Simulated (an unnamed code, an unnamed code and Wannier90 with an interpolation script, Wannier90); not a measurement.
# Settings in Wannier-interpolated G0W0: MgTePb2O6 (Elpasolite), part 2 of 2

Wanted: errors and cost of interpolated bands of MgTePb2O6 (Elpasolite) under coarser or faulty settings.

Wannier90 4.0.3; maximally localised Wannier functions from the overlaps of LDA states (plane waves, PAW). Known limits of the many-body steps: not at the basis limit; no spin-orbit coupling; coarse k mesh.

So far. Step 2 (Wannier model on 8×8×8, by Wannier90): Near the gap the model misses directly solved bands by 0.2 meV r.m.s. and by 19 meV at most in the window tested. This tests the starting bands, not the corrections carried with them. Step 3 (Wannier model on 8×8×8, by the program's own minimiser): Near the gap the model misses directly solved bands by 0.2 meV r.m.s. and by 19 meV at most in the window tested. This tests the starting bands, not the corrections carried with them.

### Step 4. Wannier model on 4×4×4, by Wannier90

This step: maximally localised Wannier functions from the overlaps of LDA states (plane waves, PAW).

File w.win:

```
num_iter = 1200
conv_tol = 1.0e-8
conv_window = 5
dis_num_iter = 4000
dis_conv_tol = 1.0e-8
dis_mix_ratio = 0.7
write_hr = true
use_ws_distance = false
num_print_cycles = 50
! dft wannier90 interface
! projections by site (counted from 0) and shell: 4 2P, 5 2P, 6 2P, 7 2P, 8 2P, 9 2P, 2 6P, 3 6P
! states of the run's bands (counted from 1): 1-57
num_bands = 57
num_wann  = 24
dis_win_min = 4.98
dis_win_max = 20.0
dis_froz_min = 4.98
dis_froz_max = 15.31
guiding_centres = true

begin unit_cell_cart
Ang
                      0.0                   3.9919                   3.9919
                   3.9919                      0.0                   3.9919
                   3.9919                   3.9919                      0.0
end unit_cell_cart

begin atoms_frac
Mg                       0.0                      0.0                      0.0
Te                       0.5                      0.5                      0.5
Pb                      0.25                     0.25                     0.25
Pb                      0.75                     0.75                     0.75
O                     0.7393                   0.2607                   0.2607
O                     0.2607                   0.7393                   0.2607
O                     0.2607                   0.7393                   0.7393
O                     0.7393                   0.2607                   0.7393
O                     0.2607                   0.2607                   0.7393
O                     0.7393                   0.7393                   0.2607
end atoms_frac

mp_grid = 4 4 4

[... the mesh's points ...]
```

Launch:

```
> OMP_NUM_THREADS=1 mpirun -n 8 wannier90.x w > wannier90.x.log
```

Numbers of over 12 decimals in the logs are rounded to 6 here.

The log of the run:

```text
[banner, memory and clock lines left out]
TEM
                                    ------

                              Lattice Vectors (Ang)
                    a_1     0.000000   3.991900   3.991900
                    a_2     3.991900   0.000000   3.991900
                    a_3     3.991900   3.991900   0.000000

                   Unit Cell Volume:     127.22397  (Ang^3)

                        Reciprocal-Space Vectors (Ang^-1)
                    b_1    -0.786992   0.786992   0.786992
                    b_2     0.786992  -0.786992   0.786992
                    b_3     0.786992   0.786992  -0.786992

 *----------------------------------------------------------------------------*
 |   Site       Fractional Coordinate          Cartesian Coordinate (Ang)     |
 +----------------------------------------------------------------------------+
 | mg   1   0.00000   0.00000   0.00000   |    0.00000   0.00000   0.00000    |
 | te   1   0.50000   0.50000   0.50000   |    3.99190   3.99190   3.99190    |
 | pb   1   0.25000   0.25000   0.25000   |    1.99595   1.99595   1.99595    |
 | pb   2   0.75000   0.75000   0.75000   |    5.98785   5.98785   5.98785    |
 | o    1   0.73930   0.26070   0.26070   |    2.08138   3.99190   3.99190    |
 | o    2   0.26070   0.73930   0.26070   |    3.99190   2.08138   3.99190    |
 | o    3   0.26070   0.73930   0.73930   |    5.90242   3.99190   3.99190    |
 | o    4   0.73930   0.26070   0.73930   |    3.99190   5.90242   3.99190    |
 | o    5   0.26070   0.26070   0.73930   |    3.99190   3.99190   2.08138    |
 | o    6   0.73930   0.73930   0.26070   |    3.99190   3.99190   5.90242    |
 *----------------------------------------------------------------------------*
                                ------------
[...]
Sum of centres and spreads ( 95.805600, 95.805600, 95.805600 )    51.49807983

      1    -0.182E+01     1.5363429789       51.4980798303       0.07  <-- CONV
        O_D=      0.0316312 O_OD=      4.6749970 O_TOT=     51.4980798 <-- SPRD
 Delta: O_D= -0.1122116E+00 O_OD= -0.1710472E+01 O_TOT= -0.1822683E+01 <-- DLTA

             <<<     Delta < 1.000E-08  over  5 iterations     >>>
             <<< Wannierisation convergence criteria satisfied >>>

 Final State
[...]
WF centre and spread   23  (  5.987850,  5.987850,  5.987850 )     2.71006193
  WF centre and spread   24  (  5.987850,  5.987850,  5.987850 )     2.71006193
  Sum of centres and spreads ( 95.805600, 95.805600, 95.805600 )    50.73206323

         Spreads (Ang^2)       Omega I      =    46.791451680
        ================       Omega D      =     0.020751151
                               Omega OD     =     3.919860395
    Final Spread (Ang^2)       Omega Total  =    50.732063226

 Writing checkpoint file w.chk... done

 *---------------------------------------------------------------------------*
 |                               PLOTTING                                    |
 *---------------------------------------------------------------------------*

 All done: wannier90 exiting
```

This step gave:

```yaml
gauge_invariant_spread: 46.79 Å²
diagonal_spread: 0.02075 Å²
off_diagonal_spread: 3.920 Å²
total_spread: 50.73 Å²
disentanglement_steps: 3
r_m_s_interpolation_error: 0.01063 eV
r_m_s_error_near_the_gap: 0.004498 eV
```

Near the gap the model misses directly solved bands by 4.5 meV r.m.s. and by 129 meV at most in the window tested. This tests the starting bands, not the corrections carried with them.

Frozen up to 5.69 eV; above it the model need not follow the bands. Electronic bands along the path, in eV, zero at the valence-band top; v1 is the highest filled band, c1 the lowest empty one:

| point | v4 | v3 | v2 | v1 | c1 | c2 | c3 | c4 |
| --- | --- | --- | --- | --- | --- | --- | --- | --- |
| Γ | -1.24 | -0.04 | -0.04 | -0.04 | 2.69 | 6.53 | 6.53 | 6.53 |
| halfway | -1.05 | -0.57 | -0.57 | -0.02 | 3.62 | 5.00 | 5.67 | 5.67 |
| X | -1.09 | -0.79 | -0.05 | 0.00 | 2.96 | 4.67 | 4.96 | 5.12 |
| halfway | -1.06 | -0.72 | -0.10 | -0.07 | 3.14 | 4.68 | 4.99 | 5.05 |
| U | -0.87 | -0.59 | -0.28 | -0.23 | 3.57 | 4.62 | 4.75 | 5.25 |
| jump to K | -0.87 | -0.59 | -0.28 | -0.23 | 3.57 | 4.62 | 4.75 | 5.25 |
| halfway | -0.87 | -0.45 | -0.41 | -0.24 | 3.69 | 5.24 | 5.29 | 5.41 |
| Γ | -1.24 | -0.04 | -0.04 | -0.04 | 2.69 | 6.53 | 6.53 | 6.53 |
| halfway | -1.11 | -0.29 | -0.29 | -0.21 | 3.42 | 5.20 | 5.64 | 6.25 |
| L | -0.65 | -0.51 | -0.51 | -0.45 | 3.75 | 3.95 | 4.47 | 6.08 |
| halfway | -0.68 | -0.54 | -0.51 | -0.48 | 3.96 | 4.24 | 4.60 | 5.39 |
| W | -0.51 | -0.51 | -0.37 | -0.37 | 3.89 | 4.27 | 4.73 | 5.43 |
| halfway | -0.99 | -0.66 | -0.14 | -0.14 | 3.30 | 4.68 | 4.84 | 5.13 |
| X | -1.09 | -0.79 | -0.05 | 0.00 | 2.96 | 4.67 | 4.96 | 5.12 |

The same for Kohn-Sham, solved directly:

| point | v4 | v3 | v2 | v1 | c1 | c2 | c3 | c4 |
| --- | --- | --- | --- | --- | --- | --- | --- | --- |
| Γ | -1.24 | -0.04 | -0.04 | -0.04 | 2.69 | 6.53 | 6.53 | 6.53 |
| X | -1.09 | -0.79 | -0.05 | 0.00 | 2.96 | 4.67 | 4.96 | 5.12 |
| U | -0.87 | -0.58 | -0.28 | -0.23 | 3.57 | 4.62 | 4.76 | 5.25 |
| K | -0.87 | -0.58 | -0.28 | -0.23 | 3.57 | 4.62 | 4.76 | 5.25 |
| Γ | -1.24 | -0.04 | -0.04 | -0.04 | 2.69 | 6.53 | 6.53 | 6.53 |
| L | -0.65 | -0.51 | -0.51 | -0.45 | 3.75 | 3.95 | 4.47 | 6.08 |
| W | -0.51 | -0.51 | -0.37 | -0.37 | 3.89 | 4.27 | 4.73 | 5.43 |
| X | -1.09 | -0.79 | -0.05 | 0.00 | 2.96 | 4.67 | 4.96 | 5.12 |

### Step 5. A faulty Wannier input

w.win: that of step 4 with these lines changed.

```diff
@@ -10,6 +10,6 @@
 ! dft wannier90 interface
-! projections by site (counted from 0) and shell: 4 2P, 5 2P, 6 2P, 7 2P, 8 2P, 9 2P, 2 6P, 3 6P
+! projections by site (counted from 0) and shell: 2 6P, 3 6P
 ! states of the run's bands (counted from 1): 1-57
 num_bands = 57
-num_wann  = 24
+num_wann  = 6
 dis_win_min = 4.98
```

The log of the run:

```text
[banner, memory and clock lines left out]
TEM
                                    ------

                              Lattice Vectors (Ang)
                    a_1     0.000000   3.991900   3.991900
                    a_2     3.991900   0.000000   3.991900
                    a_3     3.991900   3.991900   0.000000

                   Unit Cell Volume:     127.22397  (Ang^3)

                        Reciprocal-Space Vectors (Ang^-1)
                    b_1    -0.786992   0.786992   0.786992
                    b_2     0.786992  -0.786992   0.786992
                    b_3     0.786992   0.786992  -0.786992

 *----------------------------------------------------------------------------*
 |   Site       Fractional Coordinate          Cartesian Coordinate (Ang)     |
 +----------------------------------------------------------------------------+
 | mg   1   0.00000   0.00000   0.00000   |    0.00000   0.00000   0.00000    |
 | te   1   0.50000   0.50000   0.50000   |    3.99190   3.99190   3.99190    |
 | pb   1   0.25000   0.25000   0.25000   |    1.99595   1.99595   1.99595    |
 | pb   2   0.75000   0.75000   0.75000   |    5.98785   5.98785   5.98785    |
 | o    1   0.73930   0.26070   0.26070   |    2.08138   3.99190   3.99190    |
 | o    2   0.26070   0.73930   0.26070   |    3.99190   2.08138   3.99190    |
 | o    3   0.26070   0.73930   0.73930   |    5.90242   3.99190   3.99190    |
 | o    4   0.73930   0.26070   0.73930   |    3.99190   5.90242   3.99190    |
 | o    5   0.26070   0.26070   0.73930   |    3.99190   3.99190   2.08138    |
 | o    6   0.73930   0.73930   0.26070   |    3.99190   3.99190   5.90242    |
 *----------------------------------------------------------------------------*
                                ------------
[...]
|             3        -0.196748    0.196748    0.196748     3.229160        |
[...]
|             7         0.196748   -0.196748   -0.196748     3.229160        |
 |             8        -0.196748   -0.196748   -0.196748     3.229160        |
[...]
|                           b_k Directions (Ang^-1)                          |
 |                           -----------------------                          |
 |            No.           x           y           z                         |
 |            ---        --------------------------------                     |
 |             1         0.196748    0.196748   -0.196748                     |
 |             2         0.196748   -0.196748    0.196748                     |
 |             3        -0.196748    0.196748    0.196748                     |
 |             4         0.196748    0.196748    0.196748                     |
[...]
Starting a new Wannier90 calculation ...

 Reading overlaps from w.mmn    : dft wannier90 interface

 Reading projections from w.amn : dft wannier90 interface

 *------------------------------- DISENTANGLE --------------------------------*
 +----------------------------------------------------------------------------+
 |                              Energy  Windows                               |
 |                              ---------------                               |
 |                   Outer:    4.98000  to   20.00000  (eV)                   |
 |                   Inner:    4.98000  to   15.31000  (eV)                   |
 +----------------------------------------------------------------------------+
 ERROR AT K-POINT    1 THERE ARE 15 BANDS INSIDE THE INNER WINDOW AND ONLY 6 TARGET BANDS
BANDS: (eV)   5.12780    5.12780    5.12780    7.91528    7.91528    8.12934    8.12934    8.12934    8.38584    8.38584
   8.38584    9.58901    9.58901    9.58901   12.31407   16.15461   16.15461   16.15461   16.56078   16.56078
  16.56078   17.49653   17.49653   17.49653   19.60884   19.60884
 Exiting.......
 dis_windows: More states in the frozen window than target WFs
 (rank: 0)
```

The run stopped with an error.

The program's words: ERROR AT K-POINT    1 THERE ARE 15 BANDS INSIDE THE INNER WINDOW AND ONLY 6 TARGET BANDS dis_windows: More states in the frozen window than target WFs thus causing the job to be terminated. The first process to do so was:

The fault put into this input: trial orbitals that do not span the target bands.

### Step 6. G0W0: 4×4×4 mesh, 478 empty bands, screening to 140 eV

G0W0 replaces the xc potential by the self-energy, built once from these orbitals. Only a window of levels is corrected, while the sums run over the empty bands that the input names.

This step: G0W0 on LDA, plane waves, PAW.

File input.yaml:

```yaml
crystal:
  lattice:
    - [0.0, 3.9919, 3.9919]
    - [3.9919, 0.0, 3.9919]
    - [3.9919, 3.9919, 0.0]
  atoms:
    - { symbol: Mg, position: [0.0, 0.0, 0.0] }
    - { symbol: Te, position: [0.5, 0.5, 0.5] }
    - { symbol: Pb, position: [0.25, 0.25, 0.25] }
    - { symbol: Pb, position: [0.75, 0.75, 0.75] }
    - { symbol: O, position: [0.7393, 0.2607, 0.2607] }
    - { symbol: O, position: [0.2607, 0.7393, 0.2607] }
    - { symbol: O, position: [0.2607, 0.7393, 0.7393] }
    - { symbol: O, position: [0.7393, 0.2607, 0.7393] }
    - { symbol: O, position: [0.2607, 0.2607, 0.7393] }
    - { symbol: O, position: [0.7393, 0.7393, 0.2607] }
kpoints:
  mp_grid: { grid: [4, 4, 4] }
hamiltonian:
  xc: lda
scf:
  occupations: { method: fixed }
gw:
  n_empty_bands: 478
  ecut_chi: 140.0
  qp_bands: [v14, c6]
  screening: { model: contour_deformation }
```

Launch:

```
> dft run input.yaml --threads 8 --pin off --max-ram 18432MiB --backend cpu --events-out ev --progress --plain --runs-dir out
```

The log of the run:

```text
[...]
Crystal: 10 atoms, lattice volume = 127.224 Å³
Basis set: ecut = 420 eV, 2445 PW (Γ)
Bands: 55, of which v1, the nominal top of the filled ones, is band 45 counted from 1 (44 counted from 0)
Symmetry: 48 space group operations
[...]
k-points: 8 of 64
[...]
0    39      8.1293   -24.9269     4.5903   -19.8787  0.7327     7.6677     7.6715  root
[...]
7    48     14.3600   -16.0607    -4.4514   -21.9861  0.7736    15.8639    15.8340  root
     7    49     15.0602    -9.3675    -4.1702   -14.4906  0.8099    16.0247    16.0131  root
     7    50     15.1989   -11.4715    -3.9329   -16.4036  0.7926    16.2115    16.1981  root
     7    51     15.1989   -11.4715    -3.9329   -16.4036  0.7926    16.2115    16.1981  root
[key lines of the parts left out:]
SCF converged after 6 iterations
Free energy (F): -35264.906038 eV
Fermi energy:    9.628101 eV
```

It took 7 min on 8 threads; peak memory 3.6 GiB.

The G0W0 gap on the mesh is 4.115 eV.

### Step 7. G0W0: 2×2×2 mesh, 478 empty bands, screening to 140 eV

input.yaml: that of step 6 with these lines changed.

```diff
@@ -17,3 +17,3 @@
 kpoints:
-  mp_grid: { grid: [4, 4, 4] }
+  mp_grid: { grid: [2, 2, 2] }
 hamiltonian:
```

The log of the run:

```text
[...]
Crystal: 10 atoms, lattice volume = 127.224 Å³
Basis set: ecut = 420 eV, 2445 PW (Γ)
Bands: 55, of which v1, the nominal top of the filled ones, is band 45 counted from 1 (44 counted from 0)
Symmetry: 48 space group operations
[...]
k-points: 3 of 8
[...]
0    39      8.2059   -24.9849     4.7263   -19.8534  0.7284     7.7975     7.8007  root
[...]
2    48     14.5603    -8.0934    -4.5159   -13.4434  0.8080    15.4046    15.3943  root
     2    49     14.7619   -12.3091    -3.7938   -16.9989  0.7813    15.6689    15.6580  root
     2    50     14.7619   -12.3091    -3.7938   -16.9989  0.7813    15.6689    15.6580  root
     2    51     15.8523   -10.2866    -4.4497   -15.6788  0.7824    16.8066    16.7948  root
[key lines of the parts left out:]
SCF converged after 7 iterations
Free energy (F): -35264.368652 eV
Fermi energy:    9.719000 eV
```

It took 38 s on 8 threads; peak memory 1.5 GiB.

The G0W0 gap on the mesh is 3.938 eV.

### Step 8. G0W0: 4×4×4 mesh, 222 empty bands, screening to 84 eV

input.yaml: that of step 7 with these lines changed.

```diff
@@ -17,3 +17,3 @@
 kpoints:
-  mp_grid: { grid: [2, 2, 2] }
+  mp_grid: { grid: [4, 4, 4] }
 hamiltonian:
@@ -23,4 +23,4 @@
 gw:
-  n_empty_bands: 478
-  ecut_chi: 140.0
+  n_empty_bands: 222
+  ecut_chi: 84
   qp_bands: [v14, c6]
```

The log of the run:

```text
[...]
Crystal: 10 atoms, lattice volume = 127.224 Å³
Basis set: ecut = 420 eV, 2445 PW (Γ)
Bands: 55, of which v1, the nominal top of the filled ones, is band 45 counted from 1 (44 counted from 0)
Symmetry: 48 space group operations
[...]
k-points: 8 of 64
[...]
0    39      8.1293   -24.9269     4.8364   -19.8787  0.7368     7.9169     7.9176  root
[...]
7    48     14.3600   -16.0607    -4.1083   -21.9861  0.7783    16.2264    16.1771  root
     7    49     15.0602    -9.3675    -3.9554   -14.4906  0.8108    16.2459    16.2278  root
     7    50     15.1989   -11.4715    -3.7036   -16.4036  0.7947    16.4488    16.4274  root
     7    51     15.1989   -11.4715    -3.7036   -16.4036  0.7947    16.4488    16.4274  root
[key lines of the parts left out:]
SCF converged after 6 iterations
Free energy (F): -35264.906038 eV
Fermi energy:    9.628101 eV
```

Run time: 96 s. Hardware: 8 threads; peak memory 1.5 GiB.

The G0W0 gap on the mesh is 3.992 eV.

### Step 9. G0W0: 4×4×4 mesh, 478 empty bands, screening to 140 eV, plasmon pole

input.yaml: that of step 8 with these lines changed.

```diff
@@ -23,5 +23,5 @@
 gw:
-  n_empty_bands: 222
-  ecut_chi: 84
+  n_empty_bands: 478
+  ecut_chi: 140.0
   qp_bands: [v14, c6]
-  screening: { model: contour_deformation }
+  screening: { model: godby_needs }
```

The log of the run:

```text
[...]
Crystal: 10 atoms, lattice volume = 127.224 Å³
Basis set: ecut = 420 eV, 2445 PW (Γ)
Bands: 55, of which v1, the nominal top of the filled ones, is band 45 counted from 1 (44 counted from 0)
Symmetry: 48 space group operations
[...]
k-points: 8 of 64
[...]
0    39      8.1293   -24.9269     4.5921   -19.8787  0.7784     7.6710     7.6733  root
[...]
7    48     14.3600   -16.0607    -4.2756   -21.9861  0.8036    16.0182    16.0098  root
     7    49     15.0602    -9.3675    -4.1044   -14.4906  0.8397    16.0834    16.0789  root
     7    50     15.1989   -11.4715    -3.8400   -16.4036  0.8242    16.2942    16.2911  root
     7    51     15.1989   -11.4715    -3.8400   -16.4036  0.8242    16.2942    16.2911  root
[key lines of the parts left out:]
SCF converged after 6 iterations
Free energy (F): -35264.906038 eV
Fermi energy:    9.628101 eV
```

Wall time 11 min (8 threads); peak memory 3.6 GiB.

The G0W0 gap on the mesh is 4.056 eV.

### Step 10. Interpolated results

Times are wall times on 8 threads of Arm Neoverse N1, shared host, good to a factor of about two.

| GW mesh | empty bands | cutoff (eV) | frequency | gap on mesh (eV) | gap over zone (eV) | direct gap (eV) | valence width (eV) | GW time |
| --- | --- | --- | --- | --- | --- | --- | --- | --- |
| 4×4×4 | 478 | 140 | contour deformation | 4.115 | 4.115 | 4.115 | 4.592 | 7 min |
| 2×2×2 | 478 | 140 | contour deformation | 3.938 | 4.027 | 4.027 | 4.610 | 38 s |
| 4×4×4 | 222 | 84 | contour deformation | 3.992 | 3.992 | 3.992 | 4.743 | 96 s |
| 4×4×4 | 478 | 140 | plasmon pole | 4.056 | 4.056 | 4.056 | 4.976 | 11 min |

### Step 11. What came out

```
4×4×4 mesh, 478 empty bands, screening to 140 eV               : 4.12 eV
2×2×2 mesh, 478 empty bands, screening to 140 eV               : 4.03 eV
4×4×4 mesh, 222 empty bands, screening to 84 eV                : 3.99 eV
4×4×4 mesh, 478 empty bands, screening to 140 eV, plasmon pole : 4.06 eV
```

What this shows: The largest change, −0.12 eV in the gap over the zone, comes with 4×4×4 mesh, 222 empty bands, screening to 84 eV. The first run is a reference, not a converged one, and where a row moves several settings no single cause can be named. Rows on another GW mesh add that mesh's corrections to the bands of the one model. The program's own minimiser ends at the same spread as the first model, 54.6 Å², from the same trial orbitals; this need not be the lowest minimum. Coarser Wannier mesh (4×4×4): the miss near the gap goes from under 1 (the model on 8×8×8) to 4 meV and the total spread from 54.6 to 50.7 Å². With 2×2×2 mesh, 478 empty bands, screening to 140 eV the gap over the zone moves by −0.09 eV and that on the mesh by −0.18 eV. With 4×4×4 mesh, 222 empty bands, screening to 84 eV the gap over the zone moves by −0.12 eV and that on the mesh by −0.12 eV. With 4×4×4 mesh, 478 empty bands, screening to 140 eV, plasmon pole the gap over the zone moves by −0.06 eV and that on the mesh by −0.06 eV. Gaps over the zone and on the mesh differ where an edge lies off the mesh, or where a GW run starts from another density: the starting gap over the zone is 2.686 eV, on the GW meshes it is 2.686 eV and 2.661 eV. The many-body steps are scalar-relativistic: spin-orbit coupling is not in them.

[Paths, hosts, dates, memory and timing lines, banners, echoed tables and standing remarks are left out of the program output.]

[Logs are printed without paths, hosts, clocks, repeated set-up lines and the standing remarks that a program may print on its own settings, such as how far it seeks lower states.]

[Runs of the session that timed out or met a known fault of the program may be left out.]

[Hosts, paths, dates, database ids (printed as entryN), source tags and the programs' standing remarks are cut or masked in the printed files.]
